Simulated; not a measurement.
## CuS (model structure): convergence and level of theory in optics

Aim: to see which settings the spectrum of CuS (model structure) depends on, and what each costs. The cell was made here by substitution or stacking, whether or not such a phase is known.

Calculated with an electronic-structure code; DFT, PBE, plane-wave PAW, default files, scalar-relativistic, independent-particle optical response without local fields.

### Step 1. The starting structure

The cell holds 4 atoms: 2 Cu and 2 S. Its edges and angles: a = 3.572 Å, b = 3.572 Å, c = 29.503 Å, α = 90.0°, β = 90.0°, γ = 90.0°. All Se replaced by S in a single layer of CuSe. Vacuum lies along c. The height across the vacuum is the one that the program set for its solve, not the one typed.

### Step 2. Relaxation

The structure was built or cut out here, so it is relaxed before any spectrum is computed.

This step: DFT, PBE, plane-wave PAW, default files, scalar-relativistic, relaxation.

input.yaml

```yaml
crystal:
  lattice:
    - [3.57237031, 0.0, 0.0]
    - [0.0, 3.57237031, 0.0]
    - [0.0, 0.0, 19.01288089]
  atoms:
    - { symbol: Cu, position: [0.5, 0.0, 0.5] }
    - { symbol: Cu, position: [0.0, 0.5, 0.5] }
    - { symbol: S, position: [0.0, 0.0, 0.57498802] }
    - { symbol: S, position: [0.5, 0.5, 0.42501198] }
  periodic: [true, true, false]
kpoints:
  mp_grid: { grid: [8, 8, 1] }
scf:
  occupations: { method: fermi_dirac, width: 0.05 }
hamiltonian:
  xc: pbe
  pseudopotentials: { kind: paw }
output:
  forces: true
  stress: true
relax:
  f_tol: 0.02
  max_steps: 50
  cell: {}
```

Started as:

```sh
$ dft run input.yaml --threads 4 --pin off --max-ram 8192MiB --backend cpu --events-out ev --progress --plain --runs-dir out
```

Numbers of over 12 decimals in the logs are rounded to 6 here.

The log of the run:

```text
[...]
F+E_penalty+E_count = -15054.63265670 eV   max|allowed force component| = 8.692e-4 eV/Å   (the final SCF, on the basis selected at the relaxed cell)
  cell:  # Å, volume = 441.5847 Å³
    - [3.868782, 0, 0]
    - [0, 3.868782, 0]
    - [0, 0, 29.502953]
  atoms:
    - { symbol: Cu, position: [0.500000, 0, 0.322220] }
    - { symbol: Cu, position: [0, 0.500000, 0.322220] }
    - { symbol: S, position: [0, 0, 0.364472] }
    - { symbol: S, position: [0.500000, 0.500000, 0.279968] }
[key lines of the parts left out:]
SCF converged after 8 iterations
Free energy (F): -15054.632657 eV
Fermi energy:    -5.780939 eV
P = ½ c Tr σ = 0.0306 N/m
```

Run time: 17 s. Hardware: 4 threads of Intel Xeon 6975P-C (Granite Rapids), shared host; peak memory 0.86 GiB.

With the open boundary the program solves in a cell lengthened to 29.5 Å along the normal; volumes below are of that cell.

Step by step:

| step | energy less that of the first step (eV) | largest force component (eV/Å) | volume (Å³) |
| --- | --- | --- | --- |
| 1 | 0.0000 | 0.4588 | 376.51 |
| 2 | -0.0445 | 0.1713 | 384.91 |
| 3 | -0.1134 | 0.3289 | 410.42 |
| 4 | -0.1510 | 0.2416 | 450.62 |
| 5 | -0.1638 | 0.1153 | 438.56 |
| 6 | -0.1653 | 0.0092 | 439.11 |
| 7* | -0.1721 | 0.0070 | 439.11 |
| 8 | -0.1724 | 0.0009 | 441.58 |
| 9* | -0.1725 | 0.0009 | 441.58 |

Relaxation steps marked * repeat the geometry before them on a plane-wave basis chosen anew for their cell, so energy and pressure can jump there.

The run keeps the 16 symmetry operations that it works with, so distortions that break them were not tested.

| cell as run | before | after | change |
| --- | --- | --- | --- |
| a (Å) | 3.572 | 3.869 | +8.3 % |
| b (Å) | 3.572 | 3.869 | +8.3 % |

The atoms that moved most (Å, along periodic axes as changes of fractional coordinates times the final cell, across vacuum about the mean position):

| atom | dx | dy | dz | length |
| --- | --- | --- | --- | --- |
| S3 | 0.000 | 0.000 | -0.179 | 0.179 |
| S4 | 0.000 | 0.000 | 0.179 | 0.179 |

The relaxation ends with a largest force component of 8.7e-4 eV/Å.

### Step 3. Spectrum

The spectrum is a sum over vertical transitions between filled and empty bands at the fixed density, so many empty bands are needed.

This step: DFT, PBE, plane-wave PAW, default files, scalar-relativistic, independent-particle optical response without local fields.

input.yaml

```yaml
crystal:
  lattice:
    - [3.8687820824, 0.0, 0.0]
    - [0.0, 3.8687820824, 0.0]
    - [0.0, 0.0, 17.49]
  atoms:
    - { symbol: Cu, position: [0.5, 0.0, 0.5] }
    - { symbol: Cu, position: [0.0, 0.5, 0.5] }
    - { symbol: S, position: [0.0, 0.0, 0.5712728283] }
    - { symbol: S, position: [0.5, 0.5, 0.4287271717] }
kpoints:
  mp_grid: { grid: [9, 9, 1] }
scf:
  occupations: { method: fermi_dirac, width: 0.05 }
hamiltonian:
  xc: pbe
  pseudopotentials: { kind: paw }
output:
  optics:
    e_range: [0, 15]
    de: 0.05
    sigma: 0.15
    drude_damping: 0.03
    nscf_kmesh: { grid: [16, 16, 1] }
    bands: { spectra_wanted_up_to: 15 }
```

The log of the run:

```text
[...]
Crystal: 4 atoms, lattice volume = 261.781 Å³
Basis set: ecut = 420 eV, 5171 PW (Γ)
Bands: 30, of which v1, the nominal top of the filled ones, is band 25 counted from 1 (24 counted from 0)
[...]
k-points: 15 of 81
[...]
SCF 1 converged in 12 iterations: F = -15054.632642 eV  dr2 = 3.94e-12
[...]
SCF converged after 12 iterations
Free energy (F): -15054.632642 eV
[...]
Fermi energy:    -2.001664 eV
[...]
(head of the table of spectra)
# intraband_term = drude
# n_periodic_directions = 2
# eps1_interband_at_0(xx yy zz xy xz yz) = 10.785264 10.785264 2.769384 0.000000 0.000000 0.000000
# eps1_interband_at_0_completed(xx yy zz) = 10.816371 10.816371 2.800868
# k_sum = mesh_cells
# eps2_relative_error = 0.0029
# drude_weight_relative_error = 0.0036
# eps1_interband_at_0_relative_error = 0.0247
# f_sum_interband_n_eff(xx yy zz) = 16.465838 16.465838 17.389350
# f_sum_interband_n_eff_momentum_only(xx yy zz) = 17.113611 17.113611 17.760006
# fermi_ev = -2.002324
# fermi_mp_grid = 16 16 1
# fermi_mp_shift = 0 0 0
# occupation_method = fermi_dirac
# smearing_width_ev = 5e-2
# drude_damping_ev = 3e-2
# drude_plasma_energy_squared_ev2(xx yy zz xy xz yz) = 6.113576 6.113576 0.000000 0.000000 0.000000 0.000000
# drude_plasma_energy_ev(xx yy zz) = 2.472565 2.472565 0.000000
# f_sum_intraband_n_eff(xx yy zz) = 1.160698 1.160698 0.000000
# f_sum_n_eff(xx yy zz) = 17.626535 17.626535 17.389350 of n_electrons = 50.000000
```

Elapsed: 26 s, on 4 threads; peak memory 1.8 GiB.

Numbers from this step:

| Quantity | Value |
| --- | --- |
| strongest absorbance peak | 6.493 eV |
| peak absorbance | 15.50 % |
| bands summed | 80 |
| spectra valid up to | 20.88 eV |
| program's estimate of the k-sum error in Im epsilon | 0.29 % |
| electrons in the f-sum | 17.63 |

Absorbance of the free sheet, E ∥ x or y against photon energy; read off at these points:

photon energy (eV), absorbance of the free sheet, E ∥ x or y (%) and a bar:
```
     0.50        0.9 ##
     1.00        0.2 
     1.50        0.1 
     2.00        2.4 ####
     2.35        4.4 ########
     2.50        3.7 #######
     3.00        1.3 ##
     3.50        0.5 #
     4.00        2.7 #####
     4.10        3.2 ######
     4.50        1.6 ###
     5.00        6.0 ###########
     5.50        5.9 ###########
     6.00        6.3 ############
     6.50       15.5 ##############################
     7.00        9.0 #################
     7.50        7.1 ##############
     8.00       11.1 ######################
     8.50       15.2 #############################
     9.00       14.6 ############################
     9.50       12.5 ########################
    10.00        8.1 ###############
    10.50        4.5 #########
    11.00        5.8 ###########
    11.15        6.8 #############
    11.50        5.4 ##########
    12.00        4.8 #########
    12.50        4.4 ########
    13.00        4.1 ########
    13.50        4.0 #######
    14.00        3.9 #######
    14.50        3.5 ######
    15.00        3.4 ######
```

The most distinct maxima of the absorbance of the free sheet, E ∥ x or y lie at 2.35, 4.10, 6.50, 8.50 and 11.15 eV, the highest at 6.5 eV.

### Step 4. Spin-orbit coupling

Does spin-orbit coupling matter here? It needs spinor wave functions, so it costs several times more.

This step: DFT, PBE, plane-wave PAW, default files, with spin-orbit coupling, independent-particle optical response without local fields.

input.yaml: that of step 3 with these lines changed.

```diff
@@ -16,3 +16,6 @@
   xc: pbe
-  pseudopotentials: { kind: paw }
+  pseudopotentials: { kind: paw_fr }
+magnetization:
+  noncollinear: true
+  spin_orbit: true
 output:
```

The log of the run:

```text
[...]
Crystal: 4 atoms, lattice volume = 261.781 Å³
Basis set: ecut = 420 eV, 5171 PW (Γ)
Bands: 60, of which v1, the nominal top of the filled ones, is band 50 counted from 1 (49 counted from 0)
[...]
k-points: 15 of 81
[...]
SCF 1 converged in 13 iterations: F = -15055.381878 eV  dr2 = 5.63e-13
[...]
SCF converged after 13 iterations
Magnetization: |M| = 0.0000 μB,  M = (+0.0000, +0.0000, +0.0000) μB
[...]
Free energy (F): -15055.381878 eV
[...]
Fermi energy:    -2.000624 eV
[...]
(head of the table of spectra)
# intraband_term = drude
# n_periodic_directions = 2
[...]
# eps1_interband_at_0_completed(xx yy zz) = 24.211152 24.211152 2.797539
# k_sum = mesh_cells
# eps2_relative_error = 0.0027
# drude_weight_relative_error = 0.0097
# eps1_interband_at_0_relative_error = 0.0241
# f_sum_interband_n_eff(xx yy zz) = 16.483904 16.483904 17.366792
# f_sum_interband_n_eff_momentum_only(xx yy zz) = 17.127332 17.127332 17.738423
# fermi_ev = -2.000780
# fermi_mp_grid = 16 16 1
# fermi_mp_shift = 0 0 0
# occupation_method = fermi_dirac
# smearing_width_ev = 5e-2
# drude_damping_ev = 3e-2
[...]
# drude_plasma_energy_ev(xx yy zz) = 2.431330 2.431330 0.000000
# f_sum_intraband_n_eff(xx yy zz) = 1.122307 1.122307 0.000000
# f_sum_n_eff(xx yy zz) = 17.606210 17.606210 17.366792 of n_electrons = 50.000000
```

Wall time 4 min (4 threads); peak memory 4.2 GiB; 14 min of CPU time.

This step gave:

| Item | Value |
| --- | --- |
| strongest absorbance peak | 6.488 eV |
| peak absorbance | 15.42 % |
| bands summed | 159 |
| program's estimate of the k-sum error in Im epsilon | 0.27 % |
| electrons in the f-sum | 17.61 |

The runs together. Absorbance of the free sheet against photon energy; read off at these points:

| photon energy (eV) | base run (%) | spin-orbit coupling (%) |
| --- | --- | --- |
| 0.500 | 0.916 | 0.954 |
| 0.750 | 0.335 | 0.336 |
| 1.000 | 0.210 | 0.213 |
| 1.250 | 0.163 | 0.171 |
| 1.500 | 0.129 | 0.141 |
| 1.750 | 0.370 | 0.455 |
| 2.000 | 2.38 | 2.45 |
| 2.250 | 3.93 | 3.86 |
| 2.350 | 4.40 | 4.14 |
| 2.500 | 3.68 | 3.42 |
| 2.750 | 3.76 | 3.87 |
| 3.000 | 1.32 | 1.42 |
| 3.250 | 0.343 | 0.314 |
| 3.500 | 0.539 | 0.526 |
| 3.750 | 0.735 | 0.746 |
| 4.000 | 2.70 | 2.57 |
| 4.100 | 3.22 | 3.15 |
| 4.250 | 2.07 | 2.17 |
| 4.500 | 1.60 | 1.67 |
| 4.750 | 4.97 | 4.83 |
| 5.000 | 6.01 | 6.05 |
| 5.250 | 6.44 | 6.47 |
| 5.500 | 5.92 | 6.02 |
| 5.750 | 6.23 | 6.20 |
| 6.000 | 6.31 | 6.31 |
| 6.250 | 10.4 | 10.5 |
| 6.500 | 15.5 | 15.4 |
| 6.750 | 11.7 | 11.4 |
| 7.000 | 9.00 | 9.10 |
| 7.250 | 8.29 | 8.41 |
| 7.500 | 7.14 | 7.22 |
| 7.750 | 6.52 | 6.66 |
| 8.000 | 11.1 | 11.1 |
| 8.250 | 13.7 | 13.7 |
| 8.500 | 15.2 | 15.2 |
| 8.750 | 14.1 | 14.0 |
| 9.000 | 14.6 | 14.5 |
| 9.250 | 13.5 | 13.6 |
| 9.500 | 12.5 | 12.5 |
| 9.750 | 9.93 | 9.99 |
| 10.000 | 8.06 | 8.01 |
| 10.250 | 6.76 | 6.73 |
| 10.500 | 4.52 | 4.64 |
| 10.750 | 3.30 | 3.33 |
| 11.000 | 5.82 | 5.74 |
| 11.150 | 6.82 | 6.71 |
| 11.250 | 6.56 | 6.53 |
| 11.500 | 5.44 | 5.46 |
| 11.750 | 4.72 | 4.74 |
| 12.000 | 4.77 | 4.75 |
| 12.250 | 4.70 | 4.70 |
| 12.500 | 4.39 | 4.38 |
| 12.750 | 3.96 | 3.97 |
| 13.000 | 4.07 | 4.05 |
| 13.250 | 3.88 | 3.92 |
| 13.500 | 3.96 | 3.94 |
| 13.750 | 4.20 | 4.19 |
| 14.000 | 3.85 | 3.85 |
| 14.250 | 3.28 | 3.29 |
| 14.500 | 3.45 | 3.46 |
| 14.750 | 4.02 | 3.98 |
| 15.000 | 3.39 | 3.38 |

The strongest peak stays at 6.49 eV, at 9.3 times the base run's time.

### Step 5. Another setting tried

In this try the input is made faulty on purpose, to show what that does.

This step: DFT, PBE, plane-wave PAW, default files, scalar-relativistic, independent-particle optical response without local fields.

input.yaml: that of step 4 with these lines changed.

```diff
@@ -14,11 +14,9 @@
   occupations: { method: fermi_dirac, width: 0.05 }
+  max_iter: 60
 hamiltonian:
   xc: pbe
-  pseudopotentials: { kind: paw_fr }
-magnetization:
-  noncollinear: true
-  spin_orbit: true
+  pseudopotentials: { kind: paw }
 output:
   optics:
-    e_range: [0, 15]
+    e_range: [-5, 10]
     de: 0.05
```

The log of the run:

```text
Error: invalid value for `output.optics.e_range`: [-5, 10] eV must have 0 ≤ e_min (photon energies)
```

Run time: 0.04 s. Hardware: 4 threads; peak memory 0.092 GiB.

The run ended with an error.

The program's message: “Error: invalid value for `output.optics.e_range`: [-5, 10] eV must have 0 ≤ e_min (photon energies)”

The change that led to it: output.optics.e_range = [-5, 10].

The base run's input doesn't have this fault.

### Step 6. Line width, 0.03 eV

The broadening is typed; it stands in for lifetimes and for the finite mesh, and it sets peak heights.

input.yaml: that of step 5 with these lines changed.

```diff
@@ -14,3 +14,2 @@
   occupations: { method: fermi_dirac, width: 0.05 }
-  max_iter: 60
 hamiltonian:
@@ -20,5 +19,5 @@
   optics:
-    e_range: [-5, 10]
+    e_range: [0, 15]
     de: 0.05
-    sigma: 0.15
+    sigma: 0.03
     drude_damping: 0.03
```

The log of the run:

```text
[...]
Crystal: 4 atoms, lattice volume = 261.781 Å³
Basis set: ecut = 420 eV, 5171 PW (Γ)
Bands: 30, of which v1, the nominal top of the filled ones, is band 25 counted from 1 (24 counted from 0)
[...]
k-points: 15 of 81
[...]
SCF 1 converged in 12 iterations: F = -15054.632642 eV  dr2 = 3.94e-12
[...]
SCF converged after 12 iterations
Free energy (F): -15054.632642 eV
[...]
Fermi energy:    -2.001664 eV
[...]
(head of the table of spectra)
# intraband_term = drude
# n_periodic_directions = 2
[...]
# eps1_interband_at_0_completed(xx yy zz) = 23.225836 23.225836 2.796098
# k_sum = mesh_cells
# eps2_relative_error = 0.0008
# drude_weight_relative_error = 0.0018
# eps1_interband_at_0_relative_error = 0.0060
# f_sum_interband_n_eff(xx yy zz) = 16.370988 16.370988 17.293636
# f_sum_interband_n_eff_momentum_only(xx yy zz) = 17.028121 17.028121 17.663352
# fermi_ev = -2.002338
# fermi_mp_grid = 16 16 1
# fermi_mp_shift = 0 0 0
# occupation_method = fermi_dirac
# smearing_width_ev = 5e-2
# drude_damping_ev = 3e-2
[...]
# drude_plasma_energy_ev(xx yy zz) = 2.472529 2.472529 0.000000
# f_sum_intraband_n_eff(xx yy zz) = 1.160664 1.160664 0.000000
# f_sum_n_eff(xx yy zz) = 17.531652 17.531652 17.293636 of n_electrons = 50.000000
```

Elapsed: 33 s, on 4 threads; peak memory 1.8 GiB.

Read-outs, printed or worked out from the files:

| Property | Result |
| --- | --- |
| strongest absorbance peak | 6.493 eV |
| peak absorbance | 19.30 % |
| bands summed | 78 |
| spectra valid up to | 20.79 eV |
| program's estimate of the k-sum error in Im epsilon | 0.08 % |
| electrons in the f-sum | 17.53 |

The absorbance of the free sheet has structure finer than the step of the table below, so its rows give means over 0.5 eV, whole bins alone (the curve runs from 0.3 to 15 eV). Peaks (eV: height): base run 2.35: 4.40, 4.10: 3.22, 6.50: 15.5, 8.50: 15.2, 11.15: 6.82; line width, 0.03 eV 2.35: 6.33, 4.10: 6.34, 6.50: 19.2, 7.35: 10.1, 8.50: 15.9, 9.10: 15.9, 11.15: 7.85.

The runs together. Absorbance of the free sheet against photon energy; means over each step:

| photon energy (eV) | base run (%) | line width, 0.03 eV (%) |
| --- | --- | --- |
| 1.0 | 0.222 | 0.221 |
| 1.5 | 0.159 | 0.128 |
| 2.0 | 2.21 | 2.16 |
| 2.5 | 3.93 | 4.17 |
| 3.0 | 1.62 | 1.42 |
| 3.5 | 0.528 | 0.524 |
| 4.0 | 2.17 | 2.24 |
| 4.5 | 2.40 | 2.25 |
| 5.0 | 5.94 | 6.01 |
| 5.5 | 6.13 | 6.13 |
| 6.0 | 7.06 | 6.76 |
| 6.5 | 13.6 | 13.9 |
| 7.0 | 9.35 | 9.16 |
| 7.5 | 7.21 | 7.13 |
| 8.0 | 10.6 | 10.6 |
| 8.5 | 14.7 | 14.8 |
| 9.0 | 14.2 | 14.3 |
| 9.5 | 12.2 | 12.2 |
| 10.0 | 8.12 | 8.04 |
| 10.5 | 4.68 | 4.55 |
| 11.0 | 5.47 | 5.58 |
| 11.5 | 5.52 | 5.47 |
| 12.0 | 4.72 | 4.71 |
| 12.5 | 4.33 | 4.28 |
| 13.0 | 4.00 | 4.01 |
| 13.5 | 3.99 | 3.97 |
| 14.0 | 3.79 | 3.79 |
| 14.5 | 3.57 | 3.58 |

The strongest peak stays at 6.49 eV, at 1.3 times the base run's time.

### Step 7. Functional LDA

The cell stays as it is, so only the potential changes with the functional.

This step: DFT, LDA, plane-wave PAW, default files, scalar-relativistic, independent-particle optical response without local fields.

input.yaml: that of step 6 with these lines changed.

```diff
@@ -15,3 +15,3 @@
 hamiltonian:
-  xc: pbe
+  xc: lda
   pseudopotentials: { kind: paw }
@@ -21,3 +21,3 @@
     de: 0.05
-    sigma: 0.03
+    sigma: 0.15
     drude_damping: 0.03
```

The log of the run:

```text
[...]
Crystal: 4 atoms, lattice volume = 261.781 Å³
Basis set: ecut = 420 eV, 5171 PW (Γ)
Bands: 30, of which v1, the nominal top of the filled ones, is band 25 counted from 1 (24 counted from 0)
[...]
k-points: 15 of 81
[...]
SCF 1 converged in 11 iterations: F = -14850.335192 eV  dr2 = 4.25e-12
[...]
SCF converged after 11 iterations
Free energy (F): -14850.335192 eV
[...]
Fermi energy:    -2.249092 eV
[...]
(head of the table of spectra)
# intraband_term = drude
# n_periodic_directions = 2
[...]
# eps1_interband_at_0_completed(xx yy zz) = 11.094010 11.094010 2.840492
# k_sum = mesh_cells
# eps2_relative_error = 0.0029
# drude_weight_relative_error = 0.0033
# eps1_interband_at_0_relative_error = 0.0260
# f_sum_interband_n_eff(xx yy zz) = 16.422852 16.422852 17.387115
# f_sum_interband_n_eff_momentum_only(xx yy zz) = 17.172055 17.172055 17.860422
# fermi_ev = -2.249246
# fermi_mp_grid = 16 16 1
# fermi_mp_shift = 0 0 0
# occupation_method = fermi_dirac
# smearing_width_ev = 5e-2
# drude_damping_ev = 3e-2
[...]
# drude_plasma_energy_ev(xx yy zz) = 2.504715 2.504715 0.000000
# f_sum_intraband_n_eff(xx yy zz) = 1.191079 1.191079 0.000000
# f_sum_n_eff(xx yy zz) = 17.613931 17.613931 17.387115 of n_electrons = 50.000000
```

Wall time 26 s (4 threads); peak memory 1.8 GiB.

This step gave:

| Quantity | Value |
| --- | --- |
| strongest absorbance peak | 6.407 eV |
| peak absorbance | 16.04 % |
| bands summed | 80 |
| spectra valid up to | 20.93 eV |
| program's estimate of the k-sum error in Im epsilon | 0.29 % |
| electrons in the f-sum | 17.61 |

The absorbance of the free sheet has structure finer than the step of the table below, so its rows give means over 0.5 eV, whole bins alone (the curve runs from 0.3 to 15 eV). Peaks (eV: height): base run 2.35: 4.40, 4.10: 3.22, 6.50: 15.5, 8.50: 15.2, 11.15: 6.82; functional LDA 2.40: 4.20, 6.40: 16.0, 8.90: 15.1, 11.25: 6.27.

The runs together. Absorbance of the free sheet against photon energy; means over each step:

| photon energy (eV) | base run (%) | functional LDA (%) |
| --- | --- | --- |
| 1.0 | 0.222 | 0.233 |
| 1.5 | 0.159 | 0.162 |
| 2.0 | 2.21 | 2.02 |
| 2.5 | 3.93 | 3.72 |
| 3.0 | 1.62 | 2.09 |
| 3.5 | 0.528 | 0.494 |
| 4.0 | 2.17 | 2.19 |
| 4.5 | 2.40 | 3.63 |
| 5.0 | 5.94 | 6.18 |
| 5.5 | 6.13 | 6.37 |
| 6.0 | 7.06 | 7.93 |
| 6.5 | 13.6 | 13.7 |
| 7.0 | 9.35 | 8.77 |
| 7.5 | 7.21 | 7.58 |
| 8.0 | 10.6 | 11.3 |
| 8.5 | 14.7 | 14.6 |
| 9.0 | 14.2 | 14.3 |
| 9.5 | 12.2 | 11.1 |
| 10.0 | 8.12 | 7.29 |
| 10.5 | 4.68 | 4.59 |
| 11.0 | 5.47 | 4.96 |
| 11.5 | 5.52 | 5.50 |
| 12.0 | 4.72 | 4.46 |
| 12.5 | 4.33 | 4.12 |
| 13.0 | 4.00 | 3.88 |
| 13.5 | 3.99 | 3.87 |
| 14.0 | 3.79 | 3.77 |
| 14.5 | 3.57 | 3.34 |

The strongest peak goes from 6.49 to 6.41 eV, at about the same cost.

### Step 8. Cost and result

Missteps, static runs and runs along another axis are left out of this table.

Times are for 4 threads of Intel Xeon 6975P-C (Granite Rapids), shared host. The runs compared:

| no. | run | strongest absorbance peak (eV) | time | memory (GiB) |
| --- | --- | --- | --- | --- |
| 1 | spectrum | 6.493 | 26 s | 1.8 |
| 2 | spin-orbit coupling | 6.488 | 4 min | 4.2 |
| 3 | line width, 0.03 eV | 6.493 | 33 s | 1.8 |
| 4 | functional LDA | 6.407 | 26 s | 1.8 |

### Step 9. Results

```yaml
strongest_absorbance_peak: 6.49 eV
peak_absorbance: 15.5 %
```

In words: In the base run the highest peak of the absorbance, the carriers’ rise at the lowest energies apart, is 15.5 % of normally incident light, at 6.49 eV (E ∥ x, up to 15 eV). The carriers' damping of 0.03 eV is typed, not computed; it shapes the response at the lowest energies. The run has no spin polarisation; magnetic order or correlation, untested here, could change the spectrum. In the base run the cell is 17.5 Å high, and the in-plane polarisability is (ε − 1) times that height over 4π; a run in another cell uses its own height. The Fermi-Dirac width of 0.05 eV acts as an electron temperature of 580 K in the carriers' term.

[Logs are printed without paths, hosts, clocks, repeated set-up lines and the standing remarks that a program may print on its own settings, such as how far it seeks lower states.]

[Hosts, paths, dates, database ids (printed as entryN), source tags and the programs' standing remarks are cut or masked in the printed files.]
